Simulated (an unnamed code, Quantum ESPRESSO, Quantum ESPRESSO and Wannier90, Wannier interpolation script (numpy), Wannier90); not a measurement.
# Spin Hall response of TaP

Wanted: a Wannier model of TaP with spin–orbit coupling and its spin Hall conductivity.

Method: PBE, plane waves, spinors with spin–orbit coupling; Wannier interpolation, in Quantum ESPRESSO and Wannier90.

### 1. The starting structure

Symmetry: P-6m2, No. 187, hexagonal system. Conventional cell: a = 3.320 Å, b = 3.320 Å, c = 3.312 Å, α = 90.00°, β = 90.00°, γ = 120.00°. Nearest to Ta lie 6 P at 2.53 Å. Nearest to P lie 6 Ta at 2.53 Å. Farther neighbours are not listed.

The cell is taken from the Materials Project. The cell comes from a database of computed structures and need not be a phase that has been made.

### 2. SCF on spinors

Without spin–orbit coupling the spin Hall conductivity of a non-magnetic crystal vanishes, so the run uses two-component states. It also sets the energy scale for the windows of the Wannier step.

Input file scf.in:

```
&control
  calculation = 'scf', prefix = 'w', outdir = './tmp', pseudo_dir = './pseudo'
/
&system
  ibrav = 0, nat = 2, ntyp = 2
  ecutwfc = 49
  occupations = 'smearing', smearing = 'mp', degauss = 0.009996
  nbnd = 37
  noncolin = .true., lspinorb = .true.
/
&electrons
  conv_thr = 1e-09, mixing_beta = 0.2, mixing_mode = 'plain', electron_maxstep = 100
/
CELL_PARAMETERS angstrom
 3.32030220 0.00000000 0.00000000
 -1.66015110 2.87546605 0.00000000
 0.00000000 0.00000000 3.31201095
ATOMIC_SPECIES
 Ta 1.0 Ta.upf
 P 1.0 P.upf
ATOMIC_POSITIONS crystal
 Ta 0.66666667 0.33333333 0.00000000
 P 0.00000000 0.00000000 0.50000000
K_POINTS automatic
 7 7 6 0 0 0
```

On the command line:

```bash
$ OMP_NUM_THREADS=1 mpirun -n 2 pw.x -nk 2 -in scf.in > scf.out
```

Output:

```text
[excerpt: banner, timings and solver notes left out]
Program PWSCF v.7.5 starts
     bravais-lattice index     =            0
     lattice parameter (alat)  =       6.2745  a.u.
     unit-cell volume          =     213.3901 (a.u.)^3
     number of atoms/cell      =            2
     number of atomic types    =            2
     number of electrons       =        18.00
     number of Kohn-Sham states=           37
     kinetic-energy cutoff     =      49.0000  Ry
     charge density cutoff     =     196.0000  Ry
     scf convergence threshold =      1.0E-09
     mixing beta               =       0.2000
     number of iterations used =            8  plain     mixing
     Exchange-correlation= PBE
                           (   1   4   3   4   0   0   0)
     Non magnetic calculation with spin-orbit
     celldm(1)=   6.274462  celldm(2)=   0.000000  celldm(3)=   0.000000
     celldm(4)=   0.000000  celldm(5)=   0.000000  celldm(6)=   0.000000
     crystal axes: (cart. coord. in units of alat)
               a(1) = (   1.000000   0.000000   0.000000 )
               a(2) = (  -0.500000   0.866025   0.000000 )
               a(3) = (   0.000000   0.000000   0.997503 )
     reciprocal axes: (cart. coord. in units 2 pi/alat)
               b(1) = (  1.000000  0.577350 -0.000000 )
               b(2) = (  0.000000  1.154701  0.000000 )
               b(3) = (  0.000000 -0.000000  1.002503 )
     PseudoPot. # 1 for Ta read from file:
     ./pseudo/Ta.upf
     Pseudo is Norm-conserving + core correction, Zval = 13.0
     Generated using ONCVPSP code by D. R. Hamann
     PseudoPot. # 2 for P  read from file:
     ./pseudo/P.upf
     Pseudo is Norm-conserving + core correction, Zval =  5.0
     Generated using ONCVPSP code by D. R. Hamann
     atomic species   valence    mass     pseudopotential
     Ta               13.00     1.00000     Ta( 1.00)
     P                 5.00     1.00000     P ( 1.00)
     12 Sym. Ops. (no inversion) found
   Cartesian axes
     site n.     atom                  positions (alat units)
         1        Ta     tau(   1) = (   0.5000000   0.2886751   0.0000000  )
         2        P      tau(   2) = (   0.0000000   0.0000000   0.4987514  )
     number of k points=    32  Methfessel-Paxton smearing, width (Ry)=  0.0100
                       cart. coord. in units 2pi/alat
        k(    1) = (   0.0000000   0.0000000   0.0000000), wk =   0.0034014
        k(    2) = (   0.0000000   0.0000000   0.1670839), wk =   0.0068027
[... cut ...]
     5.0470   5.3008   9.4355   9.4467  11.2725  11.6241  12.7161  12.8018
    15.6458  15.8619  16.2656  16.4175  17.3214  17.3691  18.7583  18.8929
    23.2576  23.4125  24.1537  24.2404  26.4269  26.5276  27.0178  27.0244
    28.0376  28.0631  28.7404  28.9479  31.9962
          k = 0.2857 0.4949 0.1671 (  1237 PWs)   bands (ev):
   -52.0480 -52.0480 -24.9884 -24.9807 -16.4131 -16.3799 -16.3064 -16.2997
     5.1251   5.3369   9.8531   9.9801  11.0114  11.2040  12.0715  12.1616
    15.0781  15.1951  17.3244  17.5130  18.4805  18.6928  19.1199  19.4177
    22.0727  22.2681  23.8798  24.1426  25.0198  25.1439  27.3338  27.6496
    27.7416  27.9255  28.1562  28.2697  32.8638
          k = 0.2857 0.4949 0.3342 (  1245 PWs)   bands (ev):
   -52.0441 -52.0441 -25.0030 -24.9961 -16.4195 -16.4179 -16.3580 -16.3337
     5.2805   5.3773  10.0974  10.1972  10.7742  11.0070  11.8195  11.9576
    14.9926  15.1453  18.6409  18.7445  19.7290  19.8263  20.1644  20.4057
    20.7469  20.9447  22.1774  22.4622  24.1179  24.5324  26.2467  26.4750
    27.8388  28.0381  28.5059  28.6293  33.4303
          k = 0.2857 0.4949-0.5013 (  1246 PWs)   bands (ev):
   -52.0422 -52.0422 -25.0103 -25.0038 -16.4569 -16.4492 -16.3573 -16.3284
     5.3613   5.3791   9.9435   9.9823  10.3629  10.7004  12.7683  12.8380
    15.0211  15.0530  19.0860  19.0869  19.5779  19.6697  20.3518  20.5091
    20.5412  20.7798  22.6410  23.0447  23.1922  23.3466  25.2627  25.2962
    27.6143  27.6229  30.8310  30.8314  32.5588
     the Fermi energy is    15.7513 ev
!    total energy              =    -144.45587534 Ry
     estimated scf accuracy    <          1.2E-10 Ry
     smearing contrib. (-TS)   =       0.00005991 Ry
     internal energy E=F+TS    =    -144.45593524 Ry
     The total energy is F=E-TS. E is the sum of the following terms:
     one-electron contribution =     -21.28740086 Ry
     hartree contribution      =      19.10973410 Ry
     xc contribution           =     -33.95602071 Ry
     ewald contribution        =    -108.32224777 Ry
     convergence has been achieved in  11 iterations
     XML data file, charge density, pseudopotentials, collected wavefunctions
     Called by init_run:
     Called by electrons:
     Called by c_bands:
     Called by *egterg:
     Called by h_psi:
                                        0.00s GPU  (     710 calls)
     General routines
     Parallel routines
=------------------------------------------------------------------------------=
   JOB DONE.
=------------------------------------------------------------------------------=
=------------------------------------------------------------------------------=
   JOB DONE.
=------------------------------------------------------------------------------=
```

The job ended after 31 s (2 MPI ranks of Arm Neoverse V1, shared host).

Read from the output:

```
Fermi energy : 15.75 eV
```

The run, held to time reversal, converged; its Fermi energy lies at 15.75 eV on this program's zero.

### 3. States along a path

A path that lies mostly off the mesh serves as the test of the interpolation.

Input file bands.in:

```
&control
  calculation = 'bands', prefix = 'w', outdir = './tmp', pseudo_dir = './pseudo', verbosity = 'low'
/
&system
  ibrav = 0, nat = 2, ntyp = 2
  ecutwfc = 49
  occupations = 'smearing', smearing = 'mp', degauss = 0.009996
  nbnd = 37
  noncolin = .true., lspinorb = .true.
/
&electrons
  conv_thr = 1e-09, mixing_beta = 0.2, mixing_mode = 'plain', electron_maxstep = 100, diago_full_acc = .true.
/
CELL_PARAMETERS angstrom
 3.32030220 0.00000000 0.00000000
 -1.66015110 2.87546605 0.00000000
 0.00000000 0.00000000 3.31201095
ATOMIC_SPECIES
 Ta 1.0 Ta.upf
 P 1.0 P.upf
ATOMIC_POSITIONS crystal
 Ta 0.66666667 0.33333333 0.00000000
 P 0.00000000 0.00000000 0.50000000
K_POINTS crystal_b
6
 0.00000000 0.00000000 0.00000000 10
 0.50000000 0.00000000 0.00000000 10
 0.33333333 0.33333333 0.00000000 10
 0.00000000 0.00000000 0.00000000 10
 0.00000000 0.00000000 0.50000000 10
 0.50000000 0.00000000 0.50000000 10
```

On the command line:

```bash
$ OMP_NUM_THREADS=1 mpirun -n 2 pw.x -nk 2 -in bands.in > bands.out
```

Output:

```text
[excerpt: banner, timings and solver notes left out]
[banner, memory and clock lines left out]
     bravais-lattice index     =            0
     lattice parameter (alat)  =       6.2745  a.u.
     unit-cell volume          =     213.3901 (a.u.)^3
     number of atoms/cell      =            2
     number of atomic types    =            2
     number of electrons       =        18.00
     number of Kohn-Sham states=           37
     kinetic-energy cutoff     =      49.0000  Ry
     charge density cutoff     =     196.0000  Ry
     Exchange-correlation= PBE
[...]
29.9258  29.9258  31.2685  31.2685  31.5219
          k = 0.5000 0.2887 0.5013 (  1232 PWs)   bands (ev):
   -52.0433 -52.0433 -25.0024 -25.0024 -16.4870 -16.4870 -16.2848 -16.2848
     5.1996   5.1996  10.1039  10.1039  11.0026  11.0026  12.2424  12.2424
    15.0062  15.0062  19.1520  19.1520  19.5448  19.5448  20.0209  20.0209
    20.7415  20.7415  23.2947  23.2947  23.7651  23.7651  24.0420  24.0420
    30.0056  30.0056  31.5869  31.5869  31.8641
     XML data file, pseudopotentials, collected wavefunctions
                                        0.00s GPU  (    1921 calls)
                                        0.00s GPU  (    1921 calls)
```

Wall time 41 s (2 MPI ranks).

### 4. Non-self-consistent run

This interface needs every point of a uniform mesh, without symmetry, and many empty states for the outer window.

Input file nscf.in:

```
&control
  calculation = 'nscf', prefix = 'w', outdir = './tmp', pseudo_dir = './pseudo', verbosity = 'low'
/
&system
  ibrav = 0, nat = 2, ntyp = 2
  ecutwfc = 49
  occupations = 'smearing', smearing = 'mp', degauss = 0.009996
  nbnd = 62
  noncolin = .true., lspinorb = .true.
  nosym = .true., noinv = .true.
/
&electrons
  conv_thr = 1e-09, mixing_beta = 0.2, mixing_mode = 'plain', electron_maxstep = 100, diago_full_acc = .true.
/
CELL_PARAMETERS angstrom
 3.32030220 0.00000000 0.00000000
 -1.66015110 2.87546605 0.00000000
 0.00000000 0.00000000 3.31201095
ATOMIC_SPECIES
 Ta 1.0 Ta.upf
 P 1.0 P.upf
ATOMIC_POSITIONS crystal
 Ta 0.66666667 0.33333333 0.00000000
 P 0.00000000 0.00000000 0.50000000
K_POINTS crystal
100
 0.0000000000 0.0000000000 0.0000000000 0.01000000
 0.0000000000 0.0000000000 0.2500000000 0.01000000
 0.0000000000 0.0000000000 0.5000000000 0.01000000
 ... (the rest of the uniform mesh)
```

On the command line:

```bash
$ OMP_NUM_THREADS=1 mpirun -n 2 pw.x -nk 2 -in nscf.in > nscf.out
```

Output:

```text
[excerpt: banner, timings and solver notes left out]
[banner, memory and clock lines left out]
     bravais-lattice index     =            0
     lattice parameter (alat)  =       6.2745  a.u.
     unit-cell volume          =     213.3901 (a.u.)^3
     number of atoms/cell      =            2
     number of atomic types    =            2
     number of electrons       =        18.00
     number of Kohn-Sham states=           62
     kinetic-energy cutoff     =      49.0000  Ry
     charge density cutoff     =     196.0000  Ry
[...]
Dense  grid:     9855 G-vectors     FFT dimensions: (  27,  27,  27)
     The potential is recalculated from file :
     ./tmp/w.save/charge-density
     Starting wfcs are   28 randomized atomic wfcs +   34 random wfcs
     Band Structure Calculation
     End of band structure calculation
     Number of k-points >= 100: set verbosity='high' to print the bands.
     the Fermi energy is    15.8879 ev
     (compare with:    15.7513 eV, computed in scf)
     XML data file, pseudopotentials, collected wavefunctions
                                        0.00s GPU  (    2146 calls)
                                        0.00s GPU  (    2146 calls)
```

It took 2 min on 2 MPI ranks.

### 5. The interface to Wannier90

Overlaps between neighbouring points give spreads and the position operator; the spin matrices serve the spin current.

Input file pw2wan.in:

```
&inputpp
  outdir = './tmp', prefix = 'w', seedname = 'w'
  write_mmn = .true., write_amn = .true., write_spn = .true., spn_formatted = .true.
/
```

On the command line:

```bash
$ OMP_NUM_THREADS=1 mpirun -n 2 pw2wannier90.x -in pw2wan.in > pw2wannier90.out
```

Output:

```text
[excerpt: banner, timings and solver notes left out]
[banner, memory and clock lines left out]
     Reading nscf_save data
     ./tmp/w.save/
     IMPORTANT: XC functional enforced from input :
     Exchange-correlation= PBE
                           (   1   4   3   4   0   0   0)
     Any further DFT definition will be discarded
     Please, verify this is what you really want
     Reading collected, re-writing distributed wavefunctions
      Spin CASE ( non-collinear )
  Wannier mode is: standalone
  -----------------
  *** Reading nnkp
  -----------------
[...]
0.500005    0.288672    0.000000  1  1  1    1.000000
[... cut ...]
  *** Compute  A projections
  Number of local k points =      100
  AMN calculated
  ---------------
  *** Compute  M
  ---------------
  Number of local k points =      100
  MMN calculated
  ------------------
  *** Compute  Spin
  ------------------
  Number of local k points =      100
  SPIN calculated
  *** Orbital terms are not computed
  *** SHC terms are not computed
  ----------------
  *** Write bands
  ----------------
  *** Plot info is not printed
  *** Parity info is not printed
  ------------
  *** Stop pp
  ------------
     Internal routines:
     Internal routines:
```

Run time: 29 s. Hardware: 2 MPI ranks.

### 6. Wannier90

The subspace is chosen for smoothness across the zone with the frozen states kept; with no localisation steps the functions are the projections of the trial orbitals on that subspace.

Input file w.win:

```
num_wann = 26
num_bands = 54
exclude_bands = 1-8
dis_win_max = 47.9
dis_froz_max = 18.75
dis_num_iter = 40
dis_conv_tol = 1e-7
dis_mix_ratio = 0.8
num_iter = 0
conv_tol = 1e-6
conv_window = 4
num_print_cycles = 50
guiding_centres = true
spinors = true
spn_formatted = true
write_u_matrices = true
begin projections
f=0.666667,0.333333,0.000000:s;p;d
f=0.000000,0.000000,0.500000:s;p
end projections
begin unit_cell_cart
ang
 3.32030220 0.00000000 0.00000000
 -1.66015110 2.87546605 0.00000000
 0.00000000 0.00000000 3.31201095
end unit_cell_cart
begin atoms_frac
Ta 0.66666667 0.33333333 0.00000000
P 0.00000000 0.00000000 0.50000000
end atoms_frac
mp_grid = 5 5 4
begin kpoints
 0.0000000000 0.0000000000 0.0000000000
 0.0000000000 0.0000000000 0.2500000000
 0.0000000000 0.0000000000 0.5000000000
 ... (the rest of the uniform mesh)
end kpoints
```

On the command line:

```bash
$ OMP_NUM_THREADS=1 mpirun -n 2 wannier90.x w > wannier90.out
```

Output:

```text
[excerpt: banners, tables of k-points and intermediate centres left out]
                                    SYSTEM
                                    ------
                              Lattice Vectors (Ang)
                    a_1     3.320302   0.000000   0.000000
                    a_2    -1.660151   2.875466   0.000000
                    a_3     0.000000   0.000000   3.312011
                   Unit Cell Volume:      31.62115  (Ang^3)
                        Reciprocal-Space Vectors (Ang^-1)
                    b_1     1.892353   1.092551  -0.000000
                    b_2     0.000000   2.185102   0.000000
                    b_3     0.000000  -0.000000   1.897091
 *----------------------------------------------------------------------------*
 |   Site       Fractional Coordinate          Cartesian Coordinate (Ang)     |
 +----------------------------------------------------------------------------+
 | ta   1   0.66667   0.33333   0.00000   |    1.66015   0.95849   0.00000    |
 | p    1   0.00000   0.00000   0.50000   |    0.00000   0.00000   1.65601    |
 *----------------------------------------------------------------------------*
                                ------------
                                K-POINT GRID
[... cut ...]
  WF centre and spread    8  (  1.660160,  0.872623,  0.000000 )     2.72387629
  WF centre and spread    9  (  1.660149,  0.958490, -0.000000 )     1.48114386
  WF centre and spread   10  (  1.660149,  0.958490,  0.000000 )     1.48114386
  WF centre and spread   11  (  1.660141,  1.010991,  0.000000 )     1.45478279
  WF centre and spread   12  (  1.660141,  1.010991,  0.000000 )     1.45478280
  WF centre and spread   13  (  1.660151,  0.905044,  0.000000 )     1.45485222
  WF centre and spread   14  (  1.660151,  0.905044,  0.000000 )     1.45485222
  WF centre and spread   15  (  1.660142,  0.980875, -0.000000 )     1.50736998
  WF centre and spread   16  (  1.660142,  0.980875, -0.000000 )     1.50736998
  WF centre and spread   17  (  1.660141,  0.935932,  0.000000 )     1.50738148
  WF centre and spread   18  (  1.660141,  0.935932,  0.000000 )     1.50738148
  WF centre and spread   19  ( -0.000001,  0.000001,  1.656005 )     1.02896385
  WF centre and spread   20  ( -0.000001,  0.000001,  1.656005 )     1.02896385
  WF centre and spread   21  ( -0.000000,  0.000000,  1.656005 )     1.13944115
  WF centre and spread   22  ( -0.000000,  0.000000,  1.656005 )     1.13944115
  WF centre and spread   23  (  0.000001, -0.097107,  1.656005 )     1.14951214
  WF centre and spread   24  (  0.000001, -0.097107,  1.656005 )     1.14951214
  WF centre and spread   25  (  0.000000,  0.099194,  1.656005 )     1.14953298
  WF centre and spread   26  (  0.000000,  0.099194,  1.656005 )     1.14953298
  Sum of centres and spreads ( 29.882718, 17.244365, 13.248044 )    45.33013972
         Spreads (Ang^2)       Omega I      =    25.705957881
        ================       Omega D      =     0.047320948
                               Omega OD     =    19.576860855
    Final Spread (Ang^2)       Omega Total  =    45.330139684
 Writing checkpoint file w.chk... done
 *---------------------------------------------------------------------------*
 |                               PLOTTING                                    |
 *---------------------------------------------------------------------------*
 *===========================================================================*
 *===========================================================================*
 All done: wannier90 exiting
```

Wannier90's subspace iteration was stopped at its cap, which is common practice; the check of the interpolation is the first test of the model.

Read from the output:

```
gauge-invariant spread : 25.71 Å²
diagonal spread        : 0.04732 Å²
off-diagonal spread    : 19.58 Å²
total spread           : 45.33 Å²
```

(Part 1 of 3 ends here.)

[Logs and program files are shortened in this print: banners, set-up blocks, solver, clock and traceback lines can be left out without a mark of their own.]

[Logs are printed without paths, hosts, clocks, repeated set-up lines and the standing remarks that a program may print on its own settings, such as how far it seeks lower states.]

[Hosts, paths, dates, database ids (printed as entryN), source tags and the programs' standing remarks are cut or masked in the printed files.]

[Where a cell is said to come from a database of computed structures, the database is the Materials Project.]

[Lattice constants of own cells that a recipe calls measured were typed without a cited source.]
